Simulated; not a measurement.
# Charge state 0 of H_i (bond centre, by S) in MgSc2S4 (Fd-3m), part 2 of 2

Aim: the structure, spin and electronic states of H_i (bond centre, by S) in MgSc2S4 (Fd-3m) with charge 0. The model is a cell of 56 host atoms with 1 H put in.

Plane-wave PAW DFT, PBEsol; relaxation and single points of a defect supercell.

So far: The structure; Geometry, PBEsol.

**3. Levels and charges at this geometry**

Level of this step: plane-wave PAW DFT, PBEsol; single point of a neutral defect supercell on the structure relaxed with PBEsol.

Defect states can disperse in a cell of this size, so the energy is taken again at a 2×2×2 shifted mesh, on the relaxed structure. This run also reports how far each state near the gap is spread, and the spin density at the nuclei.

The sampling is now a 2×2×2 shifted mesh.

File q0_M1.point/input.yaml:

```yaml
crystal:
  checkpoint: "../q0_M1.relax.run"
  host: checkpoint
basis:
  ecutwfc: 420
  xc_grid: 2
hamiltonian:
  xc: pbesol
kpoints:
  mp_grid: { grid: [2, 2, 2], shift: [0.5, 0.5, 0.5] }
magnetization:
  spin_polarized: true
  initial_magnetization: 1
  spin_locking: { lock_magnetization: hard }
scf:
  occupations: { method: fermi_dirac, width: 0.01 }
  max_iter: 60
output:
  forces: true
  eigenvalues: true
  charged_corrections:
    epsilon: 6.61
    static_epsilon: 15.67
    defect_position: [0.316325, 0.683675, 0.683675]
  eigenstates: { localisation: true }
  populations: true
  efg: {}
checkpoint:
  read: "../q0_M1.relax.run"
  write: "../q0_M1.point.run"
  compress: false
  write_wavefunctions: false
  write_every: 100000
```

Command:

```console
> dft run input.yaml --threads 4 --pin off --max-ram 7536MiB --backend cpu --events-out ev --progress --plain --runs-dir out
```

Numbers of over 12 decimals in the logs are rounded to 6 here.

Log:

```text
[...]
crystal.checkpoint: the structure is that of <dir>, a `relax` run, at its step 15: its result, under pbesol at a charge of 0 e; 57 atoms read, 0 with a starting moment; crystal.structure_sha256 for this input is
[...]
Crystal: 57 atoms, lattice volume = 1184.527 Å³
Basis set: ecut = 420 eV, 23031 PW (Γ), exchange–correlation on 144×144×144 points (8 copies of the dense FFT grid, shifted against one another)
Bands: 282, of which v1, the nominal top of the filled ones, is band 225 counted from 1 (224 counted from 0)
Symmetry: 1 space group operations
[...]
k-points: 4 of 8 (time reversal used)
[...]
Stability of the state it starts from, as read at its close in the collinear treatment: not read negative (Ritz values of 1 − χ₀K, real part plus size of imaginary part, from 1.1 to 2.0, by its mixing steps under no symmetry); [...]
Starting moments: Σ|m| = 1 μB on 57 of 57 sites; this step starts from the density that it was given
[...]
iter 1 solved again at ethr=1.71e-6 eV; its pass at ethr=3.10e-3 eV (dr2=7.67e-3 eV) is discarded
[...]
SCF iter   8: F=-77511.323136 eV  HF=-77511.323136 eV  |F-HF|=5.01e-9  |Δ(HF+E_count)|=   9.01e-9  Δρ=3.66e-7 (↑3.66e-7 ↓3.09e-7)  dr2=1.10e-8  dr2_m=5.55e-11  M=1.000 μB ∫|m|=1.073 μB  ethr=8.14e-12  ⟨swp⟩=3.0  Hψ=4960  notcnv=0
SCF 1 converged in 8 iterations: F = -77511.323136 eV  dr2 = 1.10e-8
[...]
SCF converged after 8 iterations
[...]
Magnetization: 1.0000 μB (225.0000 up, 224.0000 down)
Absolute magnetization: 1.0731 μB (∫|ρ↑−ρ↓|, with the PAW one-centre terms)
[...]
Per-site moments (μB) at R_I (Å): [(0.00449601, 0.962660), (0.00732324, 1.004600), (0.00730548, 1.003976), [... 54 left out ...]
Free energy (F): -77511.323136 eV
[...]
Internal energy: -77511.323041 eV  (E = F + TS)
E sigma→0 (E₀):  -77511.323088 eV
Entropy (-TS):   -0.000095 eV (-0.002 meV/atom)
Fermi energy:    7.761449 (↑ 7.809411, ↓ 6.795096) eV
[...]
--- Forces (eV/Å), atoms counted from 1 ---
  atom   1  Mg    -0.00570419     0.00412736     0.00334041
  atom   2  Mg     0.00360676     0.00366865     0.00344591
  [... 3 atoms left out ...]
  atom   6  Mg     0.00090186     0.00350543    -0.00218156
  [... 5 atoms left out ...]
  atom  12  Sc     0.02395940     0.00998895     0.00969559
  atom  13  Sc    -0.00199046     0.00734907    -0.00510774
  [... 4 atoms left out ...]
  atom  18  Sc    -0.00463539    -0.00275451     0.01080478
  [... 7 atoms left out ...]
  atom  26  S     -0.00000275     0.00753413     0.00797056
  [... 3 atoms left out ...]
  atom  30  S     -0.00310923     0.00581443    -0.02483666
  [... 7 atoms left out ...]
  atom  38  S      0.00265333     0.01463983     0.01568979
  [... 3 atoms left out ...]
  atom  42  S      0.01126170     0.01184334     0.01461854
  [... 11 atoms left out ...]
  atom  54  S      0.00002262     0.01701893     0.01614379
  [... 2 atoms left out ...]
  atom  57  H      0.00832463    -0.00326134    -0.00373306
  max |Σ_I F_I| component: 6.24e-6 eV/Å
--- PAW observables at the nuclei: V_zz in 10²¹ V/m², potentials from the cell's mean, atoms counted from 1 ---
  [... 10 lines on atoms farther from the defect left out ...]
  atom   6  Mg V_zz =    +0.846887   η = 0.0117   by run symmetry: allowed
            electrostatic potential = -1099.987520 V   contact ρ = 7762.423649 e/Å³   contact ρ_s (e/Å³): all electrons +0.185674, valence +0.183528
  [... 10 lines on atoms farther from the defect left out ...]
  atom  12  Sc V_zz =    +0.635005   η = 0.2205   by run symmetry: allowed
[...]
atom  13  Sc V_zz =    +0.632044   η = 0.1613   by run symmetry: allowed
[...]
atom  18  Sc V_zz =    +0.613460   η = 0.1718   by run symmetry: allowed
[...]
atom  26  S  V_zz =   +14.596794   η = 0.0008   by run symmetry: allowed
[...]
atom  30  S  V_zz =    +1.796440   η = 0.0490   by run symmetry: allowed
[...]
atom  38  S  V_zz =    +2.298375   η = 0.1124   by run symmetry: allowed
[...]
atom  42  S  V_zz =    +2.359539   η = 0.0985   by run symmetry: allowed
[...]
atom  54  S  V_zz =    +2.303670   η = 0.1165   by run symmetry: allowed
[...]
atom  57  H  V_zz =    +1.952566   η = 0.0005   by run symmetry: allowed
[...]
--- Band table (eV; the first three rows and the last of 8) ---
[...]
[... further k-points left out ...]
--- Löwdin populations: 57 sites ---
  site symbol       q [e]    m [muB]
     0     Mg      8.5706     0.0096
     1     Mg      8.5688     0.0163
  [... 3 atoms left out ...]
     5     Mg      8.5551     0.0123
  [... 5 atoms left out ...]
    11     Sc     10.1923     0.0605
    12     Sc     10.1954     0.0602
  [... 4 atoms left out ...]
    17     Sc     10.1953     0.0601
  [... 7 atoms left out ...]
    25      S      6.3076     0.0037
  [... 3 atoms left out ...]
    29      S      6.6975    -0.0002
  [... 7 atoms left out ...]
    37      S      6.6720    -0.0000
  [... 3 atoms left out ...]
    41      S      6.6728    -0.0000
  [... 11 atoms left out ...]
    53      S      6.6722    -0.0001
  [... 2 atoms left out ...]
    56      H      0.8632     0.0186
  spilling = 0.005231 (of n_electrons = 449.000000)
```

Elapsed: 3.3 min, on 4 threads of Arm Neoverse V1, shared host; peak memory 6.2 GiB; 13 min of CPU time.

Reading the cycles: dr2 is the Hartree energy of the density residual (eV), the measure of convergence; HF is the Harris–Foulkes estimate of the energy, which meets the free energy F at convergence.

Under PBEsol at a 2×2×2 shifted mesh the largest force component on this structure is 0.02 eV/Å.

States next to the filling edge at the first k-point, on the run's own zero (eigenstates.tsv). The participation number counts the atoms that a state is spread over, of 57; bands count from 0.

| spin | band | energy (eV) | occupation | participation | largest share on | share |
| --- | --- | --- | --- | --- | --- | --- |
| down | 218 | 5.256 | 1.00 | 25.2 | S25 | 0.11 |
| down | 219 | 5.452 | 1.00 | 31.3 | S31 | 0.07 |
| down | 220 | 5.489 | 1.00 | 30.6 | S41 | 0.06 |
| down | 221 | 5.537 | 1.00 | 31.2 | S42 | 0.07 |
| down | 222 | 5.771 | 1.00 | 35.5 | S31 | 0.05 |
| down | 223 | 5.796 | 1.00 | 37.0 | S31 | 0.04 |
| down | 224 | 7.804 | 0.00 | 38.5 | Sc12 | 0.05 |
| down | 225 | 7.909 | 0.00 | 26.7 | Sc24 | 0.09 |
| down | 226 | 7.922 | 0.00 | 29.4 | Sc21 | 0.06 |
| down | 227 | 8.091 | 0.00 | 31.2 | Sc13 | 0.06 |
| down | 228 | 8.107 | 0.00 | 26.9 | Sc23 | 0.08 |
| up | 219 | 5.447 | 1.00 | 31.4 | S31 | 0.07 |
| up | 220 | 5.484 | 1.00 | 30.6 | S41 | 0.06 |
| up | 221 | 5.532 | 1.00 | 31.2 | S42 | 0.07 |
| up | 222 | 5.767 | 1.00 | 35.5 | S31 | 0.05 |
| up | 223 | 5.792 | 1.00 | 37.0 | S31 | 0.04 |
| up | 224 | 7.736 | 1.00 | 38.0 | Sc12 | 0.05 |
| up | 225 | 7.885 | 0.00 | 26.1 | Sc24 | 0.09 |
| up | 226 | 7.899 | 0.00 | 29.2 | Sc21 | 0.06 |
| up | 227 | 8.048 | 0.00 | 30.9 | Sc13 | 0.06 |
| up | 228 | 8.069 | 0.00 | 26.7 | Sc23 | 0.08 |
| up | 229 | 8.093 | 0.00 | 30.7 | Sc23 | 0.06 |

Under PBEsol at the first k-point of a 2×2×2 shifted mesh, the highest filled state is spin up, spread over 38 of 57 atoms, and the lowest empty one, 0.07 eV above it, is spin down, spread over 39 of 57 atoms.

Löwdin populations of the atoms near the centre, and their excess over far atoms of the same element, which can also hold differences between inequivalent host sites (the log counts sites from 0):

| atom | distance from the centre (Å) | electrons | excess |
| --- | --- | --- | --- |
| H57 | 0.06 | 0.863 | - |
| S26 | 1.31 | 6.308 | -0.409 |
| Mg6 | 2.94 | 8.555 | -0.015 |
| S42 | 2.98 | 6.673 | -0.044 |
| S54 | 2.98 | 6.672 | -0.044 |
| S38 | 2.98 | 6.672 | -0.044 |
| Sc12 | 3.47 | 10.192 | -0.001 |
| Sc18 | 3.48 | 10.195 | 0.002 |

The atoms' spheres hold 0.53 of the 1 μB, none over 0.04 μB.

Isotropic hyperfine couplings from the contact spin densities (Fermi contact term with core polarisation, no dipolar part), the largest:

```
atom  isotope  distance from the centre (Å)  contact spin density (e/Å³)  A (MHz)
 H57       1H                          0.06                       0.0337     22.4
 Mg4     25Mg                          4.30                        0.334    -13.5
 Mg2     25Mg                          4.31                        0.333    -13.5
 Mg3     25Mg                          4.30                        0.333    -13.5
 Mg7     25Mg                          6.53                        0.317    -12.9
 Mg5     25Mg                          6.53                        0.316    -12.8
 Mg8     25Mg                          6.53                        0.316    -12.8
 Mg1     25Mg                          6.00                        0.220     -8.9
 Mg6     25Mg                          2.94                        0.186     -7.5
 S26      33S                          1.31                       0.0966      4.9
```

From the caveats of place-levels on the PBEsol run of this state at a 2×2×2 shifted mesh, each cut to its opening words:

- charge 0 (1 μB): a band-filling correction moves a carrier to the host's band edge, which changes its energy by -0.239 eV
- charge 0 (1 μB): its alignment with the host at atomic sites is doubtful: the mean over the far sites moves by -0.0882 eV from their farther parts to their nearer, more than [...]
- charge 0 (1 μB): the far atoms show a dipole or second moment of the defect's charge, for which the correction takes or leaves out 0.052 eV: further moments aren't read, and [...]

**4. Summary of results**

```
charge                                                                 : 0
total moment                                                           : 1.00 μB, locked in the input
energy gained in the first finished relaxation of this state as set up : 3.97 eV, from the start as set up
largest displacement from the places given at the start                : 1.73 Å
neighbours of H57                                                      : S 1.37, Mg 2.89, S 2.94, S 2.94, S 2.95, Sc 3.52, Sc 3.52, Sc 3.53 Å
highest filled state at the first k-point                              : spin up, spread over 38 of 57 atoms
lowest empty state at the first k-point                                : 0.07 eV above it, spin down, spread over 39 of 57 atoms
```

What this shows: At charge 0 the cell relaxes by 3.97 eV from its start (a figure that depends in part on that start) in its first finished relaxation; after the last one (PBEsol) atoms stand up to 1.73 Å from the places given at the start; at the first k-point the highest filled state is spread over 38 of 57 atoms and the lowest empty one lies 0.07 eV above it. place-levels (PBEsol) holds charge 0 at 1 μB, and puts (+1/0) at 1.48 eV (with band filling) (no change of the lowest state) and (0/−1) at 1.46 eV (with band filling) (no change of the lowest state) above the valence top, with a gap of 1.46 eV. The energy fell by 3.972 eV from the randomly displaced start; against the sites as typed, Mg6 ends farthest off, by 1.73 Å, once the mean shift is taken out. Under PBEsol at a 2×2×2 shifted mesh, the place-levels run that reads this state adds a band-filling term of -0.24 eV, which it does where it finds carriers beyond a band edge of the host. Under PBEsol the spin or a carrier reads as spread out; as far as it is, those hyperfine couplings shrink as the cell grows and aren't those of a centre alone. Keep in mind: PBEsol makes the gap too small and tends to spread out bound carriers.

[Logs are printed without paths, hosts, clocks, repeated set-up lines and the standing remarks that a program may print on its own settings, such as how far it seeks lower states.]

[Hosts, paths, dates, database ids (printed as entryN), source tags and the programs' standing remarks are cut or masked in the printed files.]

[A defect's name tells the site on which it was built; relaxed atoms can leave that site.]

[For some hosts the program warned that the k-mesh of the response run may be too coarse for force constants and the static dielectric constant; such warnings are not shown here.]
